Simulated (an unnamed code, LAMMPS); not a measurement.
## Liquid methanol at 298 K (180 atoms): cost and accuracy of settings

One fixed geometry of liquid methanol at 298 K (180 atoms) is solved on a ladder of settings. A setting counts as converged where the r.m.s. difference of forces stays under 1 % of the r.m.s. force.

Main program and level: unnamed code; Kohn-Sham DFT, PBE+D4, PAW (set soft_2), plane waves.

Most raw output is cut from this account.

## Step 1: Set-up

The cell holds 180 atoms: 30 C, 30 O and 120 H. Its edges and angles: a = 12.637 Å, b = 12.637 Å, c = 12.637 Å, α = 90.0°, β = 90.0°, γ = 90.0°. 30 methanol placed at random, at 0.791 g/cm³; overlaps pushed apart, then 10 ps at 398 K with MMFF94 bonds, angles, torsions, charges and radii (Halgren, J. Comput. Chem. 17, 490 (1996)) in harmonic and 12-6 forms. Snapshot after 20 ps at 298 K and fixed volume. The starting density is a measured one.

What the set-up can't give: The network of contacts between molecules at the start is that of the classical potential that made the cell, and needn't be the one that DFT or experiment would give. The Brillouin zone is sampled at Γ only, in a cell whose shortest periodic width is 13 Å.

## Step 2: How the cell was made

A classical potential makes the cell, at a small fraction of what the same run would cost in DFT.

This step: classical MD, MMFF94 bonds, angles, torsions, charges and radii (Halgren, J. Comput. Chem. 17, 490 (1996)) in harmonic and 12-6 forms (LAMMPS 22 Jul 2025 - Update 4).

in.lmp

```
# liquid methanol
units real
atom_style full
boundary p p p
bond_style harmonic
angle_style harmonic
dihedral_style opls
improper_style harmonic
special_bonds lj 0 0 0.5 coul 0 0 0.75
read_data data.lmp
neigh_modify delay 0 every 1 check yes one 4000
comm_modify cutoff 12.0
timestep 0.5
thermo_style custom step time temp pe press density
thermo_modify norm yes
# push overlapping molecules apart
pair_style soft 2.6
pair_coeff * * 0.0
variable a equal ramp(1,60)
fix ad all adapt 1 pair soft a * * v_a
velocity all create 398 582235 mom yes dist gaussian
fix lim all nve/limit 0.03
fix lan all langevin 398 398 50 582236 zero yes
thermo 1000
run 3000 post no
unfix ad
pair_style lj/cut/coul/long 9.0
pair_modify mix arithmetic tail yes
pair_coeff 1 1 0.0678 3.3680   # C
pair_coeff 2 2 0.0763 3.0430   # O
pair_coeff 3 3 0.0216 2.5400   # H
pair_coeff 4 4 0.0100 1.2000   # H
kspace_style pppm 1.0e-4
thermo 100
# [... 16 lines left out ...]
compute msd all msd com yes
thermo 5000
fix md all nvt temp 298 298 100
run 20000 post no
print "== T298: mean square displacement over the hold $(c_msd[4]:%.2f) A^2"
unfix md
uncompute msd
write_dump all custom T298.dump id type xs ys zs modify sort id
```

Command:

```bash
lmp -in in.lmp -log none -nocite
```

The input also reads data.lmp (atoms, bonds and types; not printed here).

## Step 3: Plane-wave single point

This run is the reference for what follows, at a cutoff of 420 eV.

input.yaml

```yaml
crystal:
  lattice:
    - [12.63682, 0.0, 0.0]
    - [0.0, 12.63682, 0.0]
    - [0.0, 0.0, 12.63682]
  atoms:
    - { symbol: C, position: [0.66559, 0.31068, 0.23987] }
    - { symbol: O, position: [0.67772, 0.39338, 0.31082] }
    - { symbol: H, position: [0.7244, 0.3119, 0.1739] }
    - { symbol: H, position: [0.67852, 0.24426, 0.28982] }
    - { symbol: H, position: [0.58755, 0.31175, 0.19872] }
    - { symbol: H, position: [0.62944, 0.45034, 0.28439] }
    - { symbol: C, position: [0.37186, 0.32157, 0.22998] }
    - { symbol: O, position: [0.26724, 0.28299, 0.24277] }
    - { symbol: H, position: [0.39994, 0.2859, 0.15844] }
    - { symbol: H, position: [0.36448, 0.4059, 0.21636] }
    - { symbol: H, position: [0.40874, 0.29755, 0.30214] }
    - { symbol: H, position: [0.24412, 0.31406, 0.30781] }
    - { symbol: C, position: [0.86398, 0.1133, 0.50361] }
    - { symbol: O, position: [0.82994, 0.0652, 0.4098] }
    - { symbol: H, position: [0.95307, 0.10494, 0.50618] }
    - { symbol: H, position: [0.836, 0.1933, 0.50796] }
    - { symbol: H, position: [0.83284, 0.0695, 0.56895] }
    - { symbol: H, position: [0.88436, 0.08049, 0.35728] }
    - { symbol: C, position: [0.7827, 0.54259, 0.86772] }
    - { symbol: O, position: [0.69435, 0.60781, 0.85301] }
    - { symbol: H, position: [0.81366, 0.51364, 0.79182] }
    - { symbol: H, position: [0.83843, 0.59197, 0.90906] }
    - { symbol: H, position: [0.75415, 0.47326, 0.90923] }
    - { symbol: H, position: [0.7047, 0.6346, 0.78179] }
    - { symbol: C, position: [0.16957, 0.94243, 0.35195] }
    - { symbol: O, position: [0.16266, 0.05206, 0.3536] }
    - { symbol: H, position: [0.10353, 0.90624, 0.30813] }
    - { symbol: H, position: [0.24585, 0.91056, 0.31666] }
    - { symbol: H, position: [0.17424, 0.91106, 0.43626] }
    - { symbol: H, position: [0.23449, 0.07711, 0.33406] }
    - { symbol: C, position: [0.3863, 0.60438, 0.41034] }
    - { symbol: O, position: [0.30069, 0.59653, 0.47838] }
    [... 142 atom lines left out ...]
    - { symbol: C, position: [0.89487, 0.76616, 0.09512] }
    - { symbol: O, position: [0.99599, 0.73628, 0.04977] }
    - { symbol: H, position: [0.9014, 0.81696, 0.16028] }
    - { symbol: H, position: [0.84064, 0.80055, 0.03679] }
    - { symbol: H, position: [0.85454, 0.69528, 0.13426] }
    - { symbol: H, position: [0.02367, 0.8033, 0.02474] }
kpoints:
  mp_grid: { grid: [1, 1, 1] }
hamiltonian:
  xc: pbe
  dispersion: d4
scf:
  occupations: { method: fixed }
output:
  forces: true
  stress: true
  populations: true
  dos:
    method: { smearing: { sigma: 0.08 } }
    de: 0.1
    projected: { site_lists: { C: [C], H: [H], O: [O] } }
  eigenvalues: true
  write_density: true
  write_potential: true
  volumetric_format: npy
```

Command:

```bash
dft run input.yaml --threads 4 --pin off --max-ram 8192MiB --backend cpu --events-out ev --progress --plain --runs-dir out
```

Run time: 44 s. Hardware: 4 threads of Arm Neoverse V2, shared host; peak memory 2.5 GiB; 2.8 min of CPU time.

The program notes that the exchange-correlation potential is rough where the density is thin.

The run gave:

```
free energy                                      : -26463.3688 eV
free energy per atom                             : -147.0187 eV/atom
SCF cycles                                       : 10
pressure                                         : 2.098 GPa
r.m.s. force component                           : 0.824 eV/Å
longest force                                    : 5.054 eV/Å
Fermi energy                                     : -1.585 eV
gap (highest filled to lowest empty level) : 3.958 eV
spilling of the projection                       : 0.01459
```

The r.m.s. force component of 0.82 eV/Å and the pressure of 2.1 GPa set the scale for the differences below.

## Step 4: Accuracy high

The program's preset is set to high. The cutoff stays at 420 eV, so this doesn't test the plane-wave basis.

input.yaml, as its differences from that of step 3:

```diff
@@ -23,4 +23,2 @@
   eigenvalues: true
-  write_density: true
-  write_potential: true
-  volumetric_format: npy
+accuracy: high
```

It took 46 s on 4 threads; peak memory 2.6 GiB; 3 min of CPU time.

Forces differ from the reference by 0.01 meV/Å r.m.s., 0.0012 % of their size, well within a tolerance of 1 %.

## Step 5: RPW86 exchange with PBE correlation+rVV10

The model changes to rPW86 exchange with PBE correlation+rVV10: the semilocal functional is swapped along with the treatment of dispersion, so the differences belong to both.

This step: Kohn-Sham DFT, rPW86 exchange with PBE correlation+rVV10, PAW (set soft_2), plane waves (unnamed code).

input.yaml, as its differences from that of step 4:

```diff
@@ -10,4 +10,4 @@
 hamiltonian:
-  xc: pbe
-  dispersion: d4
+  xc: { exchange: rpw86, correlation: pbe }
+  dispersion: rvv10
 scf:
@@ -23,2 +23 @@
   eigenvalues: true
-accuracy: high
```

Elapsed: 53 s, on 4 threads; peak memory 2.9 GiB; 3.4 min of CPU time.

Keys that differ from the reference: hamiltonian.dispersion = "rvv10", hamiltonian.xc removed, hamiltonian.xc.correlation = "pbe" and hamiltonian.xc.exchange = "rpw86".

Forces differ from the reference by 110 meV/Å r.m.s., 13 % of their size; the pressure by +0.18 GPa and the gap by -0.22 eV.

## Step 6: Cutoff 300 eV

A lower cutoff means fewer plane waves; the question is what that does to the forces. It goes from 420 to 300 eV.

This step: Kohn-Sham DFT, PBE+D4, PAW (set soft_2), plane waves (unnamed code).

input.yaml, the sections that differ from step 5:

```yaml
hamiltonian:
  xc: pbe
  dispersion: d4
output:
  forces: true
  stress: true
  populations: true
  dos:
    method: { smearing: { sigma: 0.15 } }
    de: 0.1
    projected: { site_lists: { C: [C], H: [H], O: [O] } }
  eigenvalues: true
basis:
  ecutwfc: "300 eV"
# crystal, kpoints, scf: as in step 5
```

It took 26 s on 4 threads; peak memory 1.6 GiB; 1.7 min of CPU time.

The program notes that the cutoff lies under the one recommended for these potentials.

Forces differ from the reference by 83 meV/Å r.m.s., 10 % of their size, far over a tolerance of 1 %; the energy by +120 meV/atom, the pressure by +0.43 GPa and the gap by -0.020 eV. The setting is coarser than the default on purpose.

## Step 7: Spin polarised

Spin is switched on, but no starting moments are typed.

input.yaml, the sections that differ from step 6:

```yaml
scf:
  occupations: { method: fixed }
  lower_state_search: "off"
output:
  forces: true
  stress: true
  populations: true
  dos:
    method: { smearing: { sigma: 0.1 } }
    de: 0.1
    projected: { site_lists: { C: [C], H: [H], O: [O] } }
  eigenvalues: true
magnetization:
  spin_polarized: true
# crystal, kpoints, hamiltonian: as in step 6
# basis: removed
```

It took 43 s on 4 threads; peak memory 2.9 GiB; 2.8 min of CPU time.

The program notes that spin was on with no starting moments.

Keys that differ from the reference: magnetization.spin_polarized = true and scf.lower_state_search = "off".

Forces differ from the reference by 0.014 meV/Å r.m.s., 0.0017 % of their size. The run ended on the unpolarised solution; from a start without moments that doesn't show that none is preferred.

The run gave:

| Item | Value |
| --- | --- |
| free energy | -26463.3688 eV |
| free energy per atom | -147.0187 eV/atom |
| SCF cycles | 12 |
| pressure | 2.098 GPa |
| r.m.s. force component | 0.824 eV/Å |
| longest force | 5.054 eV/Å |
| Fermi energy | -1.585 eV |
| gap (highest filled to lowest empty level) | 3.958 eV |
| spilling of the projection | 0.01459 |

Length of the force by element:

```csv
element,coordination,atoms,mean length of the force (eV/Å),spread,least,most
C,all,30,1.89,0.96,0.461,5.05
H,all,120,1.01,0.553,0.0806,3.21
O,all,30,1.43,0.611,0.525,2.88
```

Löwdin charges by element (they lack the spilled electrons, 0.034 e an atom on average):

```csv
element,coordination,atoms,mean charge (e),spread,least,most
C,all,30,-0.221,0.016,-0.255,-0.195
H,all,120,0.237,0.0901,0.142,0.418
O,all,30,-0.524,0.0176,-0.568,-0.490
```

Density of states as counts of states in windows of 1 eV (from the Fermi level), total and the larger projections:

```csv
from (eV),to (eV),total up,total down,O p,C p,H s,C s
-14,-13,0.0,0.0,0.0,0.0,0.0,0.0
-13,-12,1.3,1.3,0.5,0.0,0.9,1.1
-12,-11,24.7,24.7,8.2,1.4,16.5,19.7
-11,-10,4.0,4.0,1.1,0.3,2.7,3.1
-10,-9,0.0,0.0,0.0,0.0,0.0,0.0
-9,-8,4.7,4.7,4.5,2.1,2.0,0.2
-8,-7,15.2,15.2,13.8,8.1,6.5,0.5
-7,-6,12.8,12.8,10.2,8.7,5.6,0.2
-6,-5,38.7,38.7,21.1,36.2,18.0,0.2
-5,-4,17.9,17.9,11.3,15.7,7.7,0.1
-4,-3,12.6,12.6,9.7,7.2,6.7,0.0
-3,-2,15.0,15.0,15.0,6.1,6.8,0.0
-2,-1,18.3,18.3,26.8,3.2,5.5,0.0
-1,0,13.7,13.7,21.4,1.9,3.7,0.0
0,1,1.1,1.1,1.9,0.1,0.2,0.0
1,3,0.0,0.0,0.0,0.0,0.0,0.0
3,4,0.5,0.5,0.0,0.1,0.4,0.1
4,5,6.9,6.9,0.3,1.8,5.4,1.5
```

With fixed occupations the program's Fermi level is the highest filled level; weight inside the gap is the broadening of levels at its edges.

Between -22 and -14 eV lie 60 more states.

The levels nearest the highest filled one (over half full), pooled over k-points and spins:

```csv
level less the highest filled one (eV),occupation
-0.410,1
-0.410,1
-0.0686,1
-0.0686,1
0,1
0,1
3.96,0
3.96,0
4.41,0
4.41,0
4.48,0
4.48,0
```

## Step 8: Support functions high

With localised support functions most steps grow linearly with size, though the diagonalisation grows faster unless the density matrix is cut; this run measures error and cost at this size.

This step: Kohn-Sham DFT, PBE+D4, PAW (set soft_2), localised support functions (high) (unnamed code).

input.yaml, as its differences from that of step 7:

```diff
@@ -14,3 +14,4 @@
   occupations: { method: fixed }
-  lower_state_search: "off"
+  eigensolver: { kind: { support_functions: { accuracy: high } } }
+  max_iter: 150
 output:
@@ -24,3 +25 @@
   eigenvalues: true
-magnetization:
-  spin_polarized: true
```

Wall time 6.7 s (4 threads); peak memory 0.77 GiB.

The run ended with an error.

The program's message: “Error: memory limit exceeded: the `scf loop` phase needs 12.50 GiB against the run's memory maximum of 8.00 GiB; largest carriers: support functions 8.45 GiB, kept support functions 1.47 GiB, density …”

The refusal is over memory: the job needs 12.50 GiB where 8.00 GiB were allowed.

## Step 9: Support functions high

After the refusal for memory the run is tried again with basis.xc_grid typed, in the hope of saving memory. Against the reference, the basis becomes support functions and the exchange-correlation grid changes.

input.yaml, as its differences from that of step 8:

```diff
@@ -25 +25,3 @@
   eigenvalues: true
+basis:
+  xc_grid: 1
```

The job ended after 6.8 s (4 threads; peak memory 0.77 GiB).

The run ended with an error.

The program's message: “Error: memory limit exceeded: the `scf loop` phase needs 12.45 GiB against the run's memory maximum of 8.00 GiB; largest carriers: support functions 8.45 GiB, kept support functions 1.47 GiB, density …”

The refusal is over memory: the job needs 12.45 GiB where 8.00 GiB were allowed.

## Step 10: Functional HSE06+D4

HSE06 mixes in a quarter of exact exchange at short range, which counters self-interaction, at a higher cost. Besides, the parameters of the dispersion term change with the functional.

This step: Kohn-Sham DFT, HSE06+D4, PAW (set soft_2), plane waves (unnamed code).

input.yaml, the sections that differ from step 9:

```yaml
hamiltonian:
  xc: hse06
  dispersion: d4
scf:
  occupations: { method: fixed }
output:
  forces: true
  stress: true
  populations: true
  dos:
    method: { smearing: { sigma: 0.15 } }
    de: 0.1
    projected: { site_lists: { C: [C], H: [H], O: [O] } }
  eigenvalues: true
# crystal, kpoints: as in step 9
# basis: removed
```

Run time: 9.7 min. Hardware: 4 threads; peak memory 5.9 GiB; 37 min of CPU time.

The program notes that the exchange threshold is loose for the stress and the SCF threshold is loose for the stress.

Forces differ from the reference by 254 meV/Å r.m.s., 31 % of their size; the pressure by -1.8 GPa and the gap by +1.7 eV. It took 9.7 min and 17 cycles; the reference's time can't be set against it, since the two runs asked for unlike analyses.

Read from the output:

```yaml
free_energy: -26461.9632 eV
free_energy_per_atom: -147.0109 eV/atom
scf_cycles: 17
pressure: 0.2721 GPa
r_m_s_force_component: 0.8353 eV/Å
longest_force: 5.191 eV/Å
fermi_energy: -2.893 eV
spacing_of_highest_filled_and_lowest_empty_level: 5.639 eV
spilling_of_the_projection: 0.01495
```

Length of the force by element:

```csv
element,coordination,atoms,mean length of the force (eV/Å),spread,least,most
C,all,30,1.99,1.01,0.258,5.19
H,all,120,1.03,0.502,0.19,3.00
O,all,30,1.41,0.614,0.146,3.03
```

Löwdin charges by element (they lack the spilled electrons, 0.035 e an atom on average):

```csv
element,coordination,atoms,mean charge (e),spread,least,most
C,all,30,-0.204,0.016,-0.238,-0.178
H,all,120,0.240,0.094,0.143,0.424
O,all,30,-0.545,0.017,-0.587,-0.515
```

Density of states as counts of states in windows of 1 eV (from the Fermi level), total and the larger projections:

```csv
from (eV),to (eV),total,O p,C p,H s
-10,-9,0.0,0.0,0.0,0.0
-9,-8,14.6,7.2,3.2,3.1
-8,-7,28.8,13.5,7.5,6.0
-7,-6,25.1,9.7,9.0,5.5
-6,-5,73.8,22.1,33.3,16.4
-5,-4,35.9,12.5,15.0,7.3
-4,-3,22.6,8.3,6.9,6.1
-3,-2,31.6,14.7,7.2,7.7
-2,-1,36.2,25.2,4.0,6.0
-1,0,29.1,21.8,2.5,4.3
0,1,2.3,1.8,0.2,0.3
1,5,0.0,0.0,0.0,0.0
```

With fixed occupations the program's Fermi level is the highest filled level; weight inside the gap is the broadening of levels at its edges.

Between -24 and -10 eV lie 120 more states.

The levels nearest the highest filled one (over half full), pooled over k-points and spins:

```csv
level less the highest filled one (eV),occupation
-0.609,2
-0.537,2
-0.510,2
-0.397,2
-0.0597,2
0,2
5.64,0
6.10,0
6.17,0
6.32,0
6.35,0
6.49,0
```

## Step 11: Other settings

Changed here: basis.precision = "f64", scf.eigensolver.kind = "davidson", scf.mixing.preconditioner = "resta" and scf.n_extra_bands = 8.

This step: Kohn-Sham DFT, PBE+D4, PAW (set soft_2), plane waves (unnamed code).

input.yaml, as its differences from that of step 10:

```diff
@@ -10,3 +10,3 @@
 hamiltonian:
-  xc: hse06
+  xc: pbe
   dispersion: d4
@@ -14,2 +14,5 @@
   occupations: { method: fixed }
+  n_extra_bands: 8
+  mixing: { preconditioner: resta }
+  eigensolver: { kind: davidson }
 output:
@@ -23 +26,3 @@
   eigenvalues: true
+basis:
+  precision: f64
```

The job ended after 48 s (4 threads; peak memory 1.8 GiB; 3 min of CPU time).

Forces differ from the reference by 0.011 meV/Å r.m.s., 0.0014 % of their size, well within a tolerance of 1 %.

Runs without a result: support functions high (refused); support functions high (refused).

## Step 12: The ladder side by side

Each row is set against the plane-wave reference (Kohn-Sham DFT, PBE+D4, PAW (set soft_2), plane waves; r.m.s. force component 0.824 eV/Å). Energies are set beside the reference only for runs with its functional, potentials and electron count. The program adds a Pulay correction for the finite basis to its stress, so pressure follows the cutoff otherwise than in a code without one. Times are for 4 threads of Arm Neoverse V2, shared host. The reference's time includes grids, which some other runs skip.

```csv
run,"Δ force, r.m.s. (meV/Å)",share of r.m.s. force (%),Δ energy (meV/atom),Δ pressure (GPa),Δ gap (eV),cycles,time,host memory (GiB)
reference,-,-,-,-,-,10,44 s,2.5
accuracy high,0.01,0.0012,0,0,0,11,46 s,2.6
rPW86 exchange with PBE correlation+rVV10,110,13.4,-,0.185,-0.216,10,53 s,2.9
cutoff 300 eV,83.1,10.1,120,0.429,-0.0201,10,26 s,1.6
spin polarised §,0.014,0.0017,0,0,0,12,43 s,2.9
functional HSE06+D4,254,30.8,-,-1.83,1.68,17,9.7 min,5.9
"basis.precision = "f64", scf.eigensolver.kind = "davidson", scf.mixing.preconditioner = "resta" and scf.n_extra_bands = 8",0.011,0.0014,0,0,0,11,48 s,1.8
```

§ No starting moments were typed, so this run doesn't test for magnetism.

[end of part 1 of 2]

[Logs are printed without paths, hosts, clocks, repeated set-up lines and the standing remarks that a program may print on its own settings, such as how far it seeks lower states.]

[Hosts, paths, dates, database ids (printed as entryN), source tags and the programs' standing remarks are cut or masked in the printed files.]

[The MMFF94 radii named for the starting cell were scaled by 0.96; in molecules described by MMFF94, hydrogen bound to N, O or S took a small fixed 12-6 site in their place.]
